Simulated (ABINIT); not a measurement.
**A GW chain in ABINIT: MgO (P6_3/mmc)**

How does a plane-wave GW calculation on MgO (P6_3/mmc) run from the first input to the gap?

Method: LDA and many-body steps on it, plane waves, in ABINIT 10.8.3.

Report form: the programs' logs are mostly left out.

## (1) Set-up

Symmetry: P6_3/mmc, No. 194, hexagonal system. Conventional cell: a = 3.486 Å, b = 3.486 Å, c = 4.178 Å, α = 90.00°, β = 90.00°, γ = 120.00°. Mg has 5 O at 2.01 to 2.09 Å nearest. Nearest to O lie 5 Mg at 2.01 to 2.09 Å. Farther neighbours and most contacts between anions are not listed.

The cell and positions are those that the Materials Project relaxed with its own functionals (PBE, PBE+U or r2SCAN), kept fixed. This is not the form that MgO usually takes at ambient conditions.

## (2) Ground state

This step: ABINIT 10.8.3; DFT, LDA, plane waves, norm-conserving pseudopotentials.

The ground-state density comes first.

The input, run.abi:

```
acell 3*1.0 Angstrom
rprim 
  3.486377862706 0.000000000024 0.000000000000
  -1.743188931373 3.019291796283 0.000000000000
  0.000000000000 0.000000000000 4.178041220000
ntypat 2
znucl 12 8
natom 4
typat 1 1 2 2
xred 
  0.666666666667 0.333333333333 0.750000000000
  0.333333333333 0.666666666667 0.250000000000
  0.666666666667 0.333333333333 0.250000000000
  0.333333333333 0.666666666667 0.750000000000
pp_dirpath "pseudos"
pseudos "Mg.upf, O.upf"
ecut 38
ngkpt 6 6 6
nshiftk 1
shiftk 0 0 0
kptopt 1
chksymbreak 0
nband 22
occopt 1
tolvrs 1e-10
nstep 60
prtwf 0
optforces 0
optstress 0
indata_prefix "in"
outdata_prefix "out"
tmpdata_prefix "tmp"
```

Started as:

```bash
> OMP_NUM_THREADS=1 mpirun -n 4 abinit run.abi > log
```

Elapsed: 19 s, on 4 MPI ranks of Arm Neoverse V1, shared host; peak memory 0.31 GiB; 77 s of CPU time.

This step gave:

| Quantity | Value |
| --- | --- |
| total energy | -4131.3005 eV |
| gap | 3.366 eV |
| k of the valence top | 0, 0, 0 |
| k of the conduction bottom | 0, 0, 0 |
| least direct gap | 3.366 eV |

The gap is direct, at Γ.

## (3) Bands along the symmetry lines

The cheap functional maps the bands first; the places of the edges decide which points the dearer methods must see.

The input, run.abi:

```
acell 3*1.0 Angstrom
rprim 
  3.486377862706 0.000000000024 0.000000000000
  -1.743188931373 3.019291796283 0.000000000000
  0.000000000000 0.000000000000 4.178041220000
ntypat 2
znucl 12 8
natom 4
typat 1 1 2 2
xred 
  0.666666666667 0.333333333333 0.750000000000
  0.333333333333 0.666666666667 0.250000000000
  0.666666666667 0.333333333333 0.250000000000
  0.333333333333 0.666666666667 0.750000000000
pp_dirpath "pseudos"
pseudos "Mg.upf, O.upf"
ecut 38
iscf -2
irdden 1
kptopt 0
nkpt 75
kpt 
  0.00000000 0.00000000 0.00000000
  0.06250000 0.00000000 0.00000000
  0.12500000 0.00000000 0.00000000
  0.18750000 0.00000000 0.00000000
  0.25000000 0.00000000 0.00000000
  0.31250000 0.00000000 0.00000000
  0.37500000 0.00000000 0.00000000
  0.43750000 0.00000000 0.00000000
  0.50000000 0.00000000 0.00000000
  0.47916667 0.04166667 0.00000000
  0.45833333 0.08333333 0.00000000
  0.43750000 0.12500000 0.00000000
  0.41666666 0.16666666 0.00000000
  0.39583333 0.20833333 0.00000000
  0.37500000 0.25000000 0.00000000
  0.35416666 0.29166666 0.00000000
  0.33333333 0.33333333 0.00000000
  0.29166666 0.29166666 0.00000000
  0.25000000 0.25000000 0.00000000
  0.20833333 0.20833333 0.00000000
  0.16666666 0.16666666 0.00000000
  0.12500000 0.12500000 0.00000000
  0.08333333 0.08333333 0.00000000
  0.04166667 0.04166667 0.00000000
  0.00000000 0.00000000 0.00000000
  0.00000000 0.00000000 0.06250000
  0.00000000 0.00000000 0.12500000
  0.00000000 0.00000000 0.18750000
  0.00000000 0.00000000 0.25000000
  0.00000000 0.00000000 0.31250000
  0.00000000 0.00000000 0.37500000
  0.00000000 0.00000000 0.43750000
  0.00000000 0.00000000 0.50000000
  0.06250000 0.00000000 0.50000000
  0.12500000 0.00000000 0.50000000
  0.18750000 0.00000000 0.50000000
  0.25000000 0.00000000 0.50000000
  0.31250000 0.00000000 0.50000000
  0.37500000 0.00000000 0.50000000
  0.43750000 0.00000000 0.50000000
  0.50000000 0.00000000 0.50000000
  0.47916667 0.04166667 0.50000000
  0.45833333 0.08333333 0.50000000
  0.43750000 0.12500000 0.50000000
  0.41666666 0.16666666 0.50000000
  0.39583333 0.20833333 0.50000000
  0.37500000 0.25000000 0.50000000
  0.35416666 0.29166666 0.50000000
  0.33333333 0.33333333 0.50000000
  0.29166666 0.29166666 0.50000000
  0.25000000 0.25000000 0.50000000
  0.20833333 0.20833333 0.50000000
  0.16666666 0.16666666 0.50000000
  0.12500000 0.12500000 0.50000000
  0.08333333 0.08333333 0.50000000
  0.04166667 0.04166667 0.50000000
  0.00000000 0.00000000 0.50000000
  0.50000000 0.00000000 0.50000000
  0.50000000 0.00000000 0.43750000
  0.50000000 0.00000000 0.37500000
  0.50000000 0.00000000 0.31250000
  0.50000000 0.00000000 0.25000000
  0.50000000 0.00000000 0.18750000
  0.50000000 0.00000000 0.12500000
  0.50000000 0.00000000 0.06250000
  0.50000000 -0.00000000 0.00000000
  0.33333333 0.33333333 0.50000000
  0.33333333 0.33333333 0.43750000
  0.33333333 0.33333333 0.37500000
  0.33333333 0.33333333 0.31250000
  0.33333333 0.33333333 0.25000000
  0.33333333 0.33333333 0.18750000
  0.33333333 0.33333333 0.12500000
  0.33333333 0.33333333 0.06250000
  0.33333333 0.33333333 0.00000000
istwfk *1
nband 23
nbdbuf 2
tolwfr 1e-08
nstep 40
prtwf 0
prtvol 0
indata_prefix "in"
outdata_prefix "out"
tmpdata_prefix "tmp"
```

The job ended after 23 s (4 MPI ranks; peak memory 0.33 GiB).

Numbers from this step:

- gap: 3.366 eV
- k of the valence top: 0, 0, 0
- k of the conduction bottom: 0, 0, 0
- least direct gap: 3.366 eV

The gap is 3.366 eV, as in the run before at this level.

Electronic bands along the path, in eV, zero at the top of the highest filled band:

| point | band 13 | band 14 | band 15 | band 16 | band 17 | band 18 | band 19 | band 20 |
| --- | --- | --- | --- | --- | --- | --- | --- | --- |
| Γ | -1.74 | -0.80 | -0.80 | 0.00 | 3.37 | 9.27 | 12.07 | 12.31 |
| halfway | -2.09 | -1.62 | -0.61 | -0.48 | 5.31 | 9.96 | 10.91 | 10.93 |
| M | -2.35 | -1.98 | -1.31 | -0.52 | 6.85 | 8.95 | 9.73 | 11.87 |
| halfway | -2.24 | -2.00 | -1.43 | -0.72 | 7.01 | 9.27 | 9.49 | 11.63 |
| K | -2.20 | -1.83 | -1.83 | -0.89 | 7.16 | 8.89 | 10.65 | 10.65 |
| halfway | -2.38 | -1.54 | -0.69 | -0.63 | 5.74 | 9.96 | 10.49 | 11.04 |
| Γ | -1.74 | -0.80 | -0.80 | 0.00 | 3.37 | 9.27 | 12.07 | 12.31 |
| halfway | -1.61 | -0.99 | -0.94 | -0.94 | 4.44 | 8.29 | 12.19 | 12.19 |
| A | -1.29 | -1.29 | -1.29 | -1.29 | 6.36 | 6.36 | 12.67 | 12.67 |
| halfway | -1.42 | -1.42 | -0.93 | -0.93 | 6.84 | 6.84 | 12.00 | 12.00 |
| L | -1.54 | -1.54 | -0.82 | -0.82 | 7.18 | 7.18 | 11.78 | 11.78 |
| halfway | -2.08 | -2.08 | -0.52 | -0.52 | 7.56 | 7.56 | 11.31 | 11.31 |
| H | -2.50 | -2.50 | -0.37 | -0.37 | 8.01 | 8.01 | 10.72 | 10.72 |
| halfway | -1.65 | -1.65 | -0.76 | -0.76 | 7.01 | 7.01 | 11.85 | 11.85 |
| A | -1.29 | -1.29 | -1.29 | -1.29 | 6.36 | 6.36 | 12.67 | 12.67 |
| jump to L | -1.54 | -1.54 | -0.82 | -0.82 | 7.18 | 7.18 | 11.78 | 11.78 |
| halfway | -2.13 | -1.73 | -0.85 | -0.62 | 6.97 | 7.79 | 10.68 | 12.42 |
| M | -2.35 | -1.98 | -1.31 | -0.52 | 6.85 | 8.95 | 9.73 | 11.87 |
| jump to H | -2.50 | -2.50 | -0.37 | -0.37 | 8.01 | 8.01 | 10.72 | 10.72 |
| halfway | -3.17 | -1.43 | -0.85 | -0.85 | 7.39 | 8.65 | 10.71 | 10.71 |
| K | -2.20 | -1.83 | -1.83 | -0.89 | 7.16 | 8.89 | 10.65 | 10.65 |

## (4) Empty states on the mesh, 3×3×4 mesh, 49 bands

The sums over transitions need many empty states on a uniform mesh; this step solves for them.

The input, run.abi:

```
acell 3*1.0 Angstrom
rprim 
  3.486377862706 0.000000000024 0.000000000000
  -1.743188931373 3.019291796283 0.000000000000
  0.000000000000 0.000000000000 4.178041220000
ntypat 2
znucl 12 8
natom 4
typat 1 1 2 2
xred 
  0.666666666667 0.333333333333 0.750000000000
  0.333333333333 0.666666666667 0.250000000000
  0.666666666667 0.333333333333 0.250000000000
  0.333333333333 0.666666666667 0.750000000000
pp_dirpath "pseudos"
pseudos "Mg.upf, O.upf"
ecut 38
ngkpt 3 3 4
nshiftk 1
shiftk 0 0 0
kptopt 1
chksymbreak 0
iscf -2
irdden 1
istwfk *1
nband 49
nbdbuf 4
tolwfr 1e-09
nstep 60
prtvol 0
indata_prefix "in"
outdata_prefix "out"
tmpdata_prefix "tmp"
```

It took 10 s on 4 MPI ranks; peak memory 0.27 GiB.

Numbers from this step:

```
gap                                                           : 3.366 eV
k of the valence top                                          : 0, 0, 0
k of the conduction bottom                                    : 0, 0, 0
least direct gap                                              : 3.366 eV
k points computed                                             : 9
lowest point of the top converged band, above the valence top : 36.07 eV
```

On this mesh the gap is 3.366 eV.

## (5) Screening, 3×3×4 mesh, 45 bands, screening to 106.1 eV

The RPA dielectric matrix is built and inverted for each q.

This step: RPA screening on LDA, plane waves, norm-conserving pseudopotentials.

run.abi: that of step 4 with these lines changed.

```diff
@@ -22,10 +22,11 @@
 chksymbreak 0
-iscf -2
-irdden 1
 istwfk *1
-nband 49
-nbdbuf 4
-tolwfr 1e-09
-nstep 60
-prtvol 0
+occopt 1
+irdwfk 1
+optdriver 3
+nband 45
+ecuteps 3.9
+inclvkb 2
+awtr 1
+symchi 1
 indata_prefix "in"
```

Wall time 9.1 s (4 MPI ranks); peak memory 0.58 GiB.

Numbers from this step:

```
ε∞ with local fields, on this mesh, along the program's q direction : 2.981
the same without local fields                                       : 3.188
plasma frequency                                                    : 31.67 eV
plane waves in the screening matrix                                 : 109
```

Local fields lower ε∞ by 6 %. On a Γ-centred mesh this coarse the value itself is usually too large, while a short band sum pulls it down.

## (6) Self-energy, 3×3×4 mesh, 45 bands, screening to 106.1 eV

The self-energy is evaluated for the states that the input lists, and the levels follow from it, in one-shot runs by the linearised quasiparticle equation.

This step: G0W0 on LDA, plane waves, norm-conserving pseudopotentials.

run.abi: that of step 5 with these lines changed.

```diff
@@ -25,8 +25,15 @@
 irdwfk 1
-optdriver 3
+optdriver 4
 nband 45
+gwcalctyp 0
+ecutsigx 38
+symsigma 1
+nkptgw 1
+kptgw 
+  0.0000000000 0.0000000000 0.0000000000
+bdgw 
+  14 18
 ecuteps 3.9
-inclvkb 2
-awtr 1
-symchi 1
+irdscr 1
+ppmodel 1
 indata_prefix "in"
```

Run time: 2.7 s. Hardware: 4 MPI ranks; peak memory 0.15 GiB.

Numbers from this step:

| Property | Result |
| --- | --- |
| G0W0 gap on the points computed | 5.529 eV |
| starting gap on the mesh | 3.366 eV |
| k of the valence top | 0, 0, 0 |
| k of the conduction bottom | 0, 0, 0 |
| Z at the valence top | 0.804 |
| Z at the conduction bottom | 0.859 |
| least direct G0W0 gap on the computed points | 5.529 eV |

The gap on the mesh goes from 3.37 eV to 5.53 eV, a correction of +2.16 eV.

Limits: finite bands, cutoff and mesh; coarse k mesh. v1 is the top filled band, c1 the lowest empty one. Levels before and after the correction, in eV, zero at the valence-band top of each column:

```csv
,conduction bottom,valence top
Kohn-Sham,3.37,0.00
G0W0,5.53,0.00
```

```
             level  energy (eV)
Kohn-Sham  Γ v3-v2       -0.797
Kohn-Sham     Γ v1        0.000
Kohn-Sham     Γ c1        3.366
Kohn-Sham     Γ c2        9.266
     G0W0  Γ v3-v2       -0.944
     G0W0     Γ v1        0.000
     G0W0     Γ c1        5.529
     G0W0     Γ c2       12.049
```

## (7) Where the time went

Times are wall times on 4 MPI ranks of Arm Neoverse V1, shared host, good to a factor of about two.

```
                          step   time  share  memory (GiB)
                  ground state   19 s   30 %          0.31
bands along the symmetry lines   23 s   36 %          0.33
      empty states on the mesh   10 s   16 %          0.27
                     screening  9.1 s   14 %          0.58
                   self-energy  2.7 s    4 %          0.15
```

## (8) Results

| Quantity | Value |
| --- | --- |
| LDA gap | 3.37 eV, direct |
| G0W0 gap on the mesh | 5.53 eV |
| GW settings | 3×3×4 mesh, 45 bands, screening to 106.1 eV, Godby-Needs plasmon pole |
| known limits | not at the basis limit; coarse k mesh |

G0W0 moves the gap on the mesh from 3.37 eV to 5.53 eV (+2.16 eV), with Z of 0.80 and 0.86 at the edges. Local fields lower the RPA ε∞ on this mesh from 3.19 to 2.98; a Γ-centred mesh this coarse tends to raise both, most where the direct gap is narrow, while a short band sum lowers them. Only 1 of the mesh's irreducible points was corrected, so a valley elsewhere could overtake. Bands and cutoff are finite, so the gap is not at the basis limit. The miss can reach some tenths of an eV and take either sign; the mesh is an error of its own. In the G0W0 run levels were corrected at 1 k point alone, so a gap called «on the mesh» is the least over those, and an edge elsewhere would be missed. The 3×3×4 mesh is coarse for this cell, which bears on the long-range parts of exchange and screening.

[Paths, hosts, dates, memory and timing lines, banners, echoed tables and standing remarks are left out of the program output.]

[Logs are printed without paths, hosts, clocks, repeated set-up lines and the standing remarks that a program may print on its own settings, such as how far it seeks lower states.]

[Runs of the session that timed out or met a known fault of the program may be left out.]

[Hosts, paths, dates, database ids (printed as entryN), source tags and the programs' standing remarks are cut or masked in the printed files.]

[G0W0 gaps are taken among the corrected bands and points alone; a level outside them can change the order at an edge.]

[Where the unnamed code stands beside ABINIT at settings called matched, ABINIT's density can come from a denser mesh and the files from another edition; pairs whose starting gaps differed by over 0.03 eV were left out, so agreement reads better than it is.]
